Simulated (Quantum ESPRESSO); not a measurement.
Computed results, one entry a study.

### PRu: which magnetic order is lowest

The structure is orthorhombic, space group Pnma (No. 62). Conventional cell: a = 5.533 Å, b = 3.185 Å, c = 6.131 Å, α = 90.00°, β = 90.00°, γ = 90.00°. Nearest to P lie 6 Ru at 2.33 to 2.55 Å. Nearest to Ru lie 6 P at 2.33 to 2.55 Å. Farther neighbours are not listed.

```
CELL_PARAMETERS angstrom
5.53339 0.00000 0.00000
0.00000 3.18493 0.00000
0.00000 0.00000 6.13126
ATOMIC_POSITIONS crystal
P 0.68971 0.25000 0.06586
P 0.31029 0.75000 0.93414
P 0.18971 0.25000 0.43414
P 0.81029 0.75000 0.56586
Ru 0.48606 0.25000 0.70712
Ru 0.51394 0.75000 0.29288
Ru 0.98606 0.25000 0.79288
Ru 0.01394 0.75000 0.20712
```

```yaml
method: LDA; plane waves with GBRV 1.5 LDA potentials, no spin-orbit coupling (and 1 further level or step)
program: Quantum ESPRESSO 7.5
settings_of_one_run: GBRV 1.5 LDA, potential files P: p_lda_v1.5.uspp.F.UPF, Ru: ru_lda_v1.2.uspp.F.UPF, cutoff 544.23 eV, 6×8×4 k-mesh, 58 bands, fermi-dirac occupations, smearing width 0.1 eV, collinear spin, SCF threshold 1.60e-8, mesh matched on, starting moments 0 0 0 0 1.5 1.5 1.5 1.5 μB
cost: 3 runs, 7.3 min in all on 4 MPI ranks of Arm Neoverse V2, shared host (the runs of this entry)
lowest_state_found: non-magnetic (from ferro ++++, antiferro +-+- and antiferro +--+)
largest_site_moment: 0 μB
```

The lowest state carries no moment, and no start kept one. This is the lowest of 3 collinear or spinless starts, no proof of the ground state.

[Logs and program files are shortened in this print: banners, set-up blocks, solver, clock and traceback lines can be left out without a mark of their own.]

[Logs are printed without paths, hosts, clocks, repeated set-up lines and the standing remarks that a program may print on its own settings, such as how far it seeks lower states.]

[Hosts, paths, dates, database ids (printed as entryN), source tags and the programs' standing remarks are cut or masked in the printed files.]

[Where a cell is said to come from a database of computed structures, the database is the Materials Project.]
